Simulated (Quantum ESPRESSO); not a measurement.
# ZnO (zincite) under biaxial strain, [001] free

How do the gap, the valleys and the masses of ZnO (zincite) change in a film strained to its substrate, grown along [001]? The cell was relaxed beforehand at this level; its volume lies 3.4 % over that of the starting entry.

Calculated with Quantum ESPRESSO 7.5; DFT PBE, scalar-relativistic, plane waves, PseudoDojo norm-conserving pseudopotentials, table sr-pbe-0.4.1-standard.

## 1. The structure

The structure is hexagonal, space group P6_3mc (No. 186). Conventional cell: a = 3.282 Å, b = 3.282 Å, c = 5.278 Å, α = 90.00°, β = 90.00°, γ = 120.00°. Nearest to Zn lie 4 O at 2.00 to 2.01 Å. Nearest to O lie 4 Zn at 2.00 to 2.01 Å. Farther neighbours and most contacts between anions are not listed.

## 2. Ground state

The ground state of the cell from which the strained cells are made.

Contents of scf.in:

```
 &control
    calculation='scf',
    prefix='x',
    outdir='./tmp',
    pseudo_dir='./pseudo',
    tprnfor=.true.,
    tstress=.true.,
 /
 &system
    ibrav=0,
    nat=4,
    ntyp=2,
    ecutwfc=84.0,
    occupations='fixed',
    nbnd=28,
 /
 &electrons
    conv_thr=1.0d-12,
    mixing_beta=0.7,
    electron_maxstep=100,
 /
ATOMIC_SPECIES
 Zn     65.3800  Zn.upf
 O      15.9990  O.upf
CELL_PARAMETERS angstrom
     3.281909564    0.000000000    0.000000000
    -1.640954782    2.842217055    0.000000000
     0.000000000    0.000000000    5.278119987
ATOMIC_POSITIONS crystal
 Zn     0.333333333   0.666666667   0.499441738
 Zn     0.666666667   0.333333333  -0.000558262
 O      0.666666667   0.333333333   0.379568262
 O      0.333333333   0.666666667   0.879568262
K_POINTS automatic
 9 9 4 0 0 0
```

The run is started by

```sh
OMP_NUM_THREADS=1 mpirun -n 4 pw.x -nk 4 -in scf.in > scf.out
```

What it wrote:

```text
Program PWSCF v.7.5

     This program is part of the open-source Quantum ESPRESSO suite
     for quantum simulation of materials; please cite
         "P. Giannozzi et al., J. Phys.:Condens. Matter 21 395502 (2009);
         "P. Giannozzi et al., J. Phys.:Condens. Matter 29 465901 (2017);
         "P. Giannozzi et al., J. Chem. Phys. 152 154105 (2020);
     in publications or presentations arising from this work. More details at

     Message from routine setup:
[...]
Total force =     0.000033     Total SCF correction =     0.000000

     Computing stress (Cartesian axis) and pressure

          total   stress  (Ry/bohr**3)                   (kbar)     P=        0.43
   0.00000280   0.00000000   0.00000000            0.41        0.00        0.00
   0.00000000   0.00000280   0.00000000            0.00        0.41        0.00
   0.00000000   0.00000000   0.00000313            0.00        0.00        0.46

     Writing all to output data dir ./tmp/x.save/ :
     XML data file, charge density, pseudopotentials, collected wavefunctions

   JOB DONE.
[key lines of the parts left out:]
!    total energy              =    -902.41952305 Ry
convergence has been achieved in  14 iterations
```

Run time: 27 s. Hardware: 4 MPI ranks of Arm Neoverse V1, shared host; peak memory 0.09 GiB.

A gap read on the k-mesh alone can miss the band edges.

Numbers from this step:

```
free energy                  : -12278.0431 eV
energy per atom              : -3069.5108 eV
volume per atom              : 12.31 Å³
pressure                     : 0.04267 GPa
gap on the ground-state mesh : 0.8117 eV
```

At this level the gap is 0.81 eV on the k-mesh of the self-consistent run, which can miss the band edges.

## 3. Cell, strain +0 %

The unstrained member of the series.

Contents of relax.in:

```
 &control
    calculation='relax',
    prefix='x',
    outdir='./tmp',
    pseudo_dir='./pseudo',
    tprnfor=.true.,
    tstress=.true.,
    forc_conv_thr=1.5d-04,
    etot_conv_thr=1.0d-06,
    nstep=40,
 /
 &system
    ibrav=0,
    nat=4,
    ntyp=2,
    ecutwfc=84.0,
    occupations='smearing',
    smearing='gaussian',
    degauss=0.001,
 /
 &electrons
    conv_thr=1.0d-10,
    mixing_beta=0.7,
    electron_maxstep=100,
 /
 &ions
 /
ATOMIC_SPECIES
 Zn     65.3800  Zn.upf
 O      15.9990  O.upf
CELL_PARAMETERS angstrom
     3.281909564    0.000000000    0.000000000
    -1.640954782    2.842217055    0.000000000
     0.000000000    0.000000000    5.279073774
ATOMIC_POSITIONS crystal
 Zn     0.333333333   0.666666667   0.499441738
 Zn     0.666666667   0.333333333  -0.000558262
 O      0.666666667   0.333333333   0.379568262
 O      0.333333333   0.666666667   0.879568262
K_POINTS automatic
 9 9 4 0 0 0
```

The run is started by

```sh
OMP_NUM_THREADS=1 mpirun -n 4 pw.x -nk 4 -in relax.in > relax.out
```

What it wrote:

```text
[banner, memory and clock lines left out]
Program PWSCF v.7.5

     Message from routine setup:
     using ibrav=0 with symmetry is DISCOURAGED, use correct ibrav instead

     G-vector sticks info

     bravais-lattice index     =            0
     lattice parameter (alat)  =       6.2019  a.u.
     unit-cell volume          =     332.3060 (a.u.)^3
     number of atoms/cell      =            4
     number of atomic types    =            2
[...]
End of BFGS Geometry Optimization

     Final energy             =    -902.4195232205 Ry
Begin final coordinates

ATOMIC_POSITIONS (crystal)
Zn               0.3333333330        0.6666666670        0.4994417380
Zn               0.6666666670        0.3333333330       -0.0005582620
O                0.6666666670        0.3333333330        0.3795682620
O                0.3333333330        0.6666666670        0.8795682620
End final coordinates

     XML data file, charge density, pseudopotentials, collected wavefunctions
[key lines of the parts left out:]
!    total energy              =    -902.41952322 Ry
the Fermi energy is     9.4830 ev
convergence has been achieved in  10 iterations
```

Elapsed: 22 s, on 4 MPI ranks; peak memory 0.1 GiB; 87 s of CPU time.

Hardly anything moved in the relaxation; the energy changed by under 0.2 meV an atom.

The pressure is 0.02 GPa.

## 4. Band edges, strain +0 %

The curvature is taken from levels at small steps around each extremum, in 13 directions and at two step lengths.

Contents of bands.in:

```
 &control
  verbosity = 'high'
    calculation='bands',
    prefix='x',
    outdir='./tmp',
    pseudo_dir='./pseudo',
 /
 &system
  nbnd = 36
    ibrav=0,
    nat=4,
    ntyp=2,
    ecutwfc=84.0,
    occupations='smearing',
    smearing='gaussian',
    degauss=0.001,
 /
 &electrons
  diago_full_acc = .true.
  diago_thr_init = 1.0d-9
    conv_thr=1.0d-10,
    mixing_beta=0.7,
    electron_maxstep=100,
 /
 ATOMIC_SPECIES
 Zn     65.3800  Zn.upf
 O      15.9990  O.upf
CELL_PARAMETERS angstrom
     3.281909564    0.000000000    0.000000000
    -1.640954782    2.842217055    0.000000000
     0.000000000    0.000000000    5.279073774
ATOMIC_POSITIONS crystal
 Zn     0.333333333   0.666666667   0.499441738
 Zn     0.666666667   0.333333333  -0.000558262
 O      0.666666667   0.333333333   0.379568262
 O      0.333333333   0.666666667   0.879568262
K_POINTS crystal
 106
   0.000000000  0.000000000  0.000000000 1
   0.004178657 -0.002089329  0.000000000 1
   0.000000000  0.003618823  0.000000000 1
   0.000000000  0.000000000  0.006721525 1
   0.002954757  0.001081516  0.000000000 1
   0.002954757 -0.004036273  0.000000000 1
   0.002954757 -0.001477378  0.004752836 1
   0.002954757 -0.001477378 -0.004752836 1
      [... 98 more points cut here ...]
```

The run is started by

```sh
OMP_NUM_THREADS=1 mpirun -n 4 pw.x -nk 4 -in bands.in > bands.out
```

What it wrote:

```text
[banner, memory and clock lines left out]
Program PWSCF v.7.5

     Atomic positions and unit cell read from directory:
     ./tmp/x.save/

     Message from routine setup:
     using ibrav=0 with symmetry is DISCOURAGED, use correct ibrav instead

     G-vector sticks info

     bravais-lattice index     =            0
     lattice parameter (alat)  =       6.2019  a.u.
     unit-cell volume          =     332.3060 (a.u.)^3
     number of atoms/cell      =            4
     number of atomic types    =            2
     number of electrons       =        52.00
[...]
23.0918  23.0931  25.5243  27.1272

          k = 0.0000 0.0000 0.0042 (  4283 PWs)   bands (ev):

  -114.3119-114.3118 -68.4982 -68.4956 -68.4937 -68.4937 -68.4933 -68.4933
[...]
23.0926  23.0926  25.5249  27.1292

     [... levels at further points cut ...]
          k = 0.0090-0.0090-0.0090 (  4278 PWs)   bands (ev):

  -114.3119-114.3118 -68.4982 -68.4956 -68.4937 -68.4937 -68.4933 -68.4933
[...]
4.5942   4.5944   4.7876   4.7881   5.0750   8.3588   8.3617   9.0266
     9.0956   9.1075   9.9431  14.2739  17.2506  21.8748  21.8925  22.9923
    23.0810  23.0932  25.5285  27.1169

     XML data file, pseudopotentials, collected wavefunctions
```

Run time: 39 s. Hardware: 4 MPI ranks; peak memory 0.08 GiB; 2.6 min of CPU time.

Principal masses from central differences at 0.008 and 0.03 1/Å; none where several bands meet, where no mass tensor could be fitted or where the gap at the point is too small for a parabola; 0.04 and 0.08 1/Å away from Γ, extrapolated to zero step, since the plane-wave count jumps with k. Band extrema:

```tsv
band	point	k1	k2	k3	valleys in the zone	degeneracy	E - E_VBM (eV)	direct gap there (eV)	m1 (m_e)	m2 (m_e)	m3 (m_e)	DOS mass of one valley (m_e)	conductivity mass (m_e)	non-parabolicity (1/eV)
conduction	Γ	0	0	0	1	1	0.8112	0.8112	0.144	0.144	0.145	0.145	0.145	-
valence	Γ	0	0	0	1	2	0	0.8112	-	-	-	-	-	-
```

The gap is 0.811 eV.

## 5. Cell, strain -0.5 %

The strain in the plane is imposed. The free axis is adjusted in a few runs until its stress vanishes, with the ions relaxed where symmetry leaves them free; the last run is shown.

The cell differs from the one that the last finished run ended in (a 3.282 → 3.266 Å, b 3.282 → 3.266 Å, c 5.279 → 5.305 Å).

Changes to relax.in since step 3:

```diff
@@ -31,5 +31,5 @@
 CELL_PARAMETERS angstrom
-     3.281909564    0.000000000    0.000000000
-    -1.640954782    2.842217055    0.000000000
-     0.000000000    0.000000000    5.279073774
+     3.265500016    0.000000000    0.000000000
+    -1.632750008    2.828005970    0.000000000
+     0.000000000    0.000000000    5.304981966
 ATOMIC_POSITIONS crystal
```

The run is started by

```sh
OMP_NUM_THREADS=1 mpirun -n 4 pw.x -nk 4 -in relax.in > relax.out
```

What it wrote:

```text
[banner, memory and clock lines left out]
Program PWSCF v.7.5

     Message from routine setup:
     using ibrav=0 with symmetry is DISCOURAGED, use correct ibrav instead

     G-vector sticks info

     bravais-lattice index     =            0
     lattice parameter (alat)  =       6.1709  a.u.
     unit-cell volume          =     330.6058 (a.u.)^3
     number of atoms/cell      =            4
     number of atomic types    =            2
[...]
(criteria: energy <  1.0E-06 Ry, force <  1.5E-04 Ry/Bohr)

     End of BFGS Geometry Optimization

     Final energy             =    -902.4193878089 Ry

     File ./tmp/x.bfgs deleted, as requested
Begin final coordinates

ATOMIC_POSITIONS (crystal)
[...]
O                0.6666666670        0.3333333330        0.3783467417
O                0.3333333330        0.6666666670        0.8783467417
End final coordinates

     XML data file, charge density, pseudopotentials, collected wavefunctions
[key lines of the parts left out:]
!    total energy              =    -902.41938781 Ry
the Fermi energy is     9.6804 ev
convergence has been achieved in   2 iterations
```

Elapsed: 91 s, on 4 MPI ranks; peak memory 0.18 GiB; 6.1 min of CPU time.

The steps of the relaxation:

```tsv
step	energy less that of the first step (eV)	largest force (eV/Å)
1	0.0000	0.0708
2	-0.0004	0.0554
3	-0.0007	0.0380
4	-0.0009	0.0113
5	-0.0009	0.0002
6	-0.0009	0.0002
```

The relaxed structure:

```cif
data_structure
_symmetry_space_group_name_H-M 'P 1'
_symmetry_Int_Tables_number 1
_cell_length_a 3.2655
_cell_length_b 3.2655
_cell_length_c 5.3050
_cell_angle_alpha 90.000
_cell_angle_beta 90.000
_cell_angle_gamma 120.000
_cell_volume 48.99
loop_
_atom_site_label
_atom_site_type_symbol
_atom_site_fract_x
_atom_site_fract_y
_atom_site_fract_z
_atom_site_occupancy
Zn1 Zn 0.33333 0.66667 0.50066 1
Zn2 Zn 0.66667 0.33333 0.00066 1
O3 O 0.66667 0.33333 0.37835 1
O4 O 0.33333 0.66667 0.87835 1
```

With a free strain of +0.51 %, built into this cell, the stress on the free axis is gone.

## 6. Band edges, strain -0.5 %

Contents of bands.in:

```
 &control
  verbosity = 'high'
    calculation='bands',
    prefix='x',
    outdir='./tmp',
    pseudo_dir='./pseudo',
 /
 &system
  nbnd = 36
    ibrav=0,
    nat=4,
    ntyp=2,
    ecutwfc=84.0,
    occupations='smearing',
    smearing='gaussian',
    degauss=0.001,
 /
 &electrons
  diago_full_acc = .true.
  diago_thr_init = 1.0d-9
    conv_thr=1.0d-10,
    mixing_beta=0.7,
    electron_maxstep=100,
 /
 ATOMIC_SPECIES
 Zn     65.3800  Zn.upf
 O      15.9990  O.upf
CELL_PARAMETERS angstrom
     3.265500016    0.000000000    0.000000000
    -1.632750008    2.828005970    0.000000000
     0.000000000    0.000000000    5.304981966
ATOMIC_POSITIONS crystal
 Zn     0.333333333   0.666666667   0.500663258
 Zn     0.666666667   0.333333333   0.000663258
 O      0.666666667   0.333333333   0.378346742
 O      0.333333333   0.666666667   0.878346742
K_POINTS crystal
 106
   0.000000000  0.000000000  0.000000000 1
   0.004157764 -0.002078882  0.000000000 1
   0.000000000  0.003600729  0.000000000 1
   0.000000000  0.000000000  0.006754513 1
   0.002939983  0.001076108  0.000000000 1
   0.002939983 -0.004016091  0.000000000 1
   0.002939983 -0.001469991  0.004776162 1
   0.002939983 -0.001469991 -0.004776162 1
      [... 98 more points cut here ...]
```

The run is started by

```sh
OMP_NUM_THREADS=1 mpirun -n 4 pw.x -nk 4 -in bands.in > bands.out
```

What it wrote:

```text
[banner, memory and clock lines left out]
Program PWSCF v.7.5

     Atomic positions and unit cell read from directory:
     ./tmp/x.save/

     Message from routine setup:
     using ibrav=0 with symmetry is DISCOURAGED, use correct ibrav instead

     G-vector sticks info

     bravais-lattice index     =            0
     lattice parameter (alat)  =       6.1709  a.u.
     unit-cell volume          =     330.6058 (a.u.)^3
     number of atoms/cell      =            4
     number of atomic types    =            2
     number of electrons       =        52.00
[...]
23.2907  23.2920  25.7160  27.2875

          k = 0.0000 0.0000 0.0042 (  4247 PWs)   bands (ev):

  -114.2310-114.2309 -68.4166 -68.4141 -68.4141 -68.4141 -68.4136 -68.4136
[...]
23.2915  23.2915  25.7167  27.2895

     [... levels at further points cut ...]
          k = 0.0090-0.0090-0.0090 (  4247 PWs)   bands (ev):

  -114.2310-114.2309 -68.4166 -68.4141 -68.4141 -68.4141 -68.4136 -68.4136
[...]
4.6750   4.6752   4.8658   4.8663   5.1486   8.4502   8.4532   9.1084
     9.1885   9.2005  10.0309  14.4218  17.2774  22.0793  22.0971  22.9346
    23.2796  23.2921  25.7190  27.2772

     XML data file, pseudopotentials, collected wavefunctions
```

Elapsed: 39 s, on 4 MPI ranks; peak memory 0.18 GiB; 2.6 min of CPU time.

Principal masses from central differences at 0.008 and 0.03 1/Å; none where several bands meet, where no mass tensor could be fitted or where the gap at the point is too small for a parabola; 0.04 and 0.08 1/Å away from Γ, extrapolated to zero step, since the plane-wave count jumps with k. Band extrema:

```tsv
band	point	k1	k2	k3	valleys in the zone	degeneracy	E - E_VBM (eV)	direct gap there (eV)	m1 (m_e)	m2 (m_e)	m3 (m_e)	DOS mass of one valley (m_e)	conductivity mass (m_e)	non-parabolicity (1/eV)
conduction	Γ	0	0	0	1	1	0.8061	0.8061	0.144	0.145	0.145	0.145	0.145	-
valence	Γ	0	0	0	1	2	0	0.8061	-	-	-	-	-	-
```

The gap is 0.806 eV, -5 meV against the first member of the series.

## 7. Cell, strain +0.5 %

The cell differs from the one that the last finished run ended in (a 3.266 → 3.298 Å, b 3.266 → 3.298 Å, c 5.305 → 5.253 Å).

Changes to relax.in since step 5:

```diff
@@ -31,5 +31,5 @@
 CELL_PARAMETERS angstrom
-     3.265500016    0.000000000    0.000000000
-    -1.632750008    2.828005970    0.000000000
-     0.000000000    0.000000000    5.304981966
+     3.298319112    0.000000000    0.000000000
+    -1.649159556    2.856428140    0.000000000
+     0.000000000    0.000000000    5.253199490
 ATOMIC_POSITIONS crystal
```

The run is started by

```sh
OMP_NUM_THREADS=1 mpirun -n 4 pw.x -nk 4 -in relax.in > relax.out
```

What it wrote:

```text
[banner, memory and clock lines left out]
Program PWSCF v.7.5

     Message from routine setup:
     using ibrav=0 with symmetry is DISCOURAGED, use correct ibrav instead

     G-vector sticks info

     bravais-lattice index     =            0
     lattice parameter (alat)  =       6.2329  a.u.
     unit-cell volume          =     333.9923 (a.u.)^3
     number of atoms/cell      =            4
     number of atomic types    =            2
[...]
(criteria: energy <  1.0E-06 Ry, force <  1.5E-04 Ry/Bohr)

     End of BFGS Geometry Optimization

     Final energy             =    -902.4194070229 Ry

     File ./tmp/x.bfgs deleted, as requested
Begin final coordinates

ATOMIC_POSITIONS (crystal)
[...]
O                0.6666666670        0.3333333330        0.3807455377
O                0.3333333330        0.6666666670        0.8807455377
End final coordinates

     XML data file, charge density, pseudopotentials, collected wavefunctions
[key lines of the parts left out:]
!    total energy              =    -902.41940702 Ry
the Fermi energy is     9.2893 ev
convergence has been achieved in   2 iterations
```

Run time: 82 s. Hardware: 4 MPI ranks; peak memory 0.19 GiB.

The steps of the relaxation:

```tsv
step	energy less that of the first step (eV)	largest force (eV/Å)
1	0.0000	0.0700
2	-0.0004	0.0532
3	-0.0006	0.0351
4	-0.0008	0.0087
5	-0.0009	0.0002
6	-0.0009	0.0001
```

Final coordinates:

```cif
data_structure
_symmetry_space_group_name_H-M 'P 1'
_symmetry_Int_Tables_number 1
_cell_length_a 3.2983
_cell_length_b 3.2983
_cell_length_c 5.2532
_cell_angle_alpha 90.000
_cell_angle_beta 90.000
_cell_angle_gamma 120.000
_cell_volume 49.49
loop_
_atom_site_label
_atom_site_type_symbol
_atom_site_fract_x
_atom_site_fract_y
_atom_site_fract_z
_atom_site_occupancy
Zn1 Zn 0.33333 0.66667 0.49826 1
Zn2 Zn 0.66667 0.33333 0.99826 1
O3 O 0.66667 0.33333 0.38075 1
O4 O 0.33333 0.66667 0.88075 1
```

With a free strain of -0.47 %, built into this cell, the stress on the free axis is gone.

## 8. Band edges, strain +0.5 %

Contents of bands.in:

```
 &control
  verbosity = 'high'
    calculation='bands',
    prefix='x',
    outdir='./tmp',
    pseudo_dir='./pseudo',
 /
 &system
  nbnd = 36
    ibrav=0,
    nat=4,
    ntyp=2,
    ecutwfc=84.0,
    occupations='smearing',
    smearing='gaussian',
    degauss=0.001,
 /
 &electrons
  diago_full_acc = .true.
  diago_thr_init = 1.0d-9
    conv_thr=1.0d-10,
    mixing_beta=0.7,
    electron_maxstep=100,
 /
 ATOMIC_SPECIES
 Zn     65.3800  Zn.upf
 O      15.9990  O.upf
CELL_PARAMETERS angstrom
     3.298319112    0.000000000    0.000000000
    -1.649159556    2.856428140    0.000000000
     0.000000000    0.000000000    5.253199490
ATOMIC_POSITIONS crystal
 Zn     0.333333333   0.666666667   0.498264462
 Zn     0.666666667   0.333333333  -0.001735538
 O      0.666666667   0.333333333   0.380745538
 O      0.333333333   0.666666667   0.880745538
K_POINTS crystal
 106
   0.000000000  0.000000000  0.000000000 1
   0.004199550 -0.002099775  0.000000000 1
   0.000000000  0.003636917  0.000000000 1
   0.000000000  0.000000000  0.006688581 1
   0.002969531  0.001086924  0.000000000 1
   0.002969531 -0.004056454  0.000000000 1
   0.002969531 -0.001484765  0.004729541 1
   0.002969531 -0.001484765 -0.004729541 1
      [... 98 more points cut here ...]
```

The run is started by

```sh
OMP_NUM_THREADS=1 mpirun -n 4 pw.x -nk 4 -in bands.in > bands.out
```

What it wrote:

```text
[banner, memory and clock lines left out]
Program PWSCF v.7.5

     Atomic positions and unit cell read from directory:
     ./tmp/x.save/

     Message from routine setup:
     using ibrav=0 with symmetry is DISCOURAGED, use correct ibrav instead

     G-vector sticks info

     bravais-lattice index     =            0
     lattice parameter (alat)  =       6.2329  a.u.
     unit-cell volume          =     333.9923 (a.u.)^3
     number of atoms/cell      =            4
     number of atomic types    =            2
     number of electrons       =        52.00
[...]
22.8984  23.0625  25.3339  26.9694

          k = 0.0000 0.0000 0.0042 (  4319 PWs)   bands (ev):

  -114.3925-114.3924 -68.5792 -68.5766 -68.5731 -68.5731 -68.5726 -68.5726
[...]
22.8979  23.0603  25.3344  26.9714

     [... levels at further points cut ...]
          k = 0.0091-0.0091-0.0091 (  4313 PWs)   bands (ev):

  -114.3925-114.3924 -68.5792 -68.5766 -68.5731 -68.5731 -68.5726 -68.5726
[...]
4.5138   4.5140   4.7098   4.7104   5.0007   8.2676   8.2705   8.9448
     9.0040   9.0157   9.8551  14.1291  17.2257  21.6743  21.6919  22.8864
    22.8986  23.0553  25.3393  26.9590

     XML data file, pseudopotentials, collected wavefunctions
```

Run time: 37 s. Hardware: 4 MPI ranks; peak memory 0.19 GiB; 2.5 min of CPU time.

Principal masses from central differences at 0.008 and 0.03 1/Å; none where several bands meet, where no mass tensor could be fitted or where the gap at the point is too small for a parabola; 0.04 and 0.08 1/Å away from Γ, extrapolated to zero step, since the plane-wave count jumps with k. Band extrema:

```tsv
band	point	k1	k2	k3	valleys in the zone	degeneracy	E - E_VBM (eV)	direct gap there (eV)	m1 (m_e)	m2 (m_e)	m3 (m_e)	DOS mass of one valley (m_e)	conductivity mass (m_e)	non-parabolicity (1/eV)
conduction	Γ	0	0	0	1	1	0.815	0.815	0.143	0.143	0.146	0.144	0.144	-
valence	Γ	0	0	0	1	2	0	0.815	-	-	-	-	-	-
```

The gap is 0.815 eV, +4 meV against the first member of the series.

[end of part 1 of 3]

[Launcher and loader lines and one remark on files are left out of these logs.]

[Logs are printed without paths, hosts, clocks, repeated set-up lines and the standing remarks that a program may print on its own settings, such as how far it seeks lower states.]

[Hosts, paths, dates, database ids (printed as entryN), source tags and the programs' standing remarks are cut or masked in the printed files.]
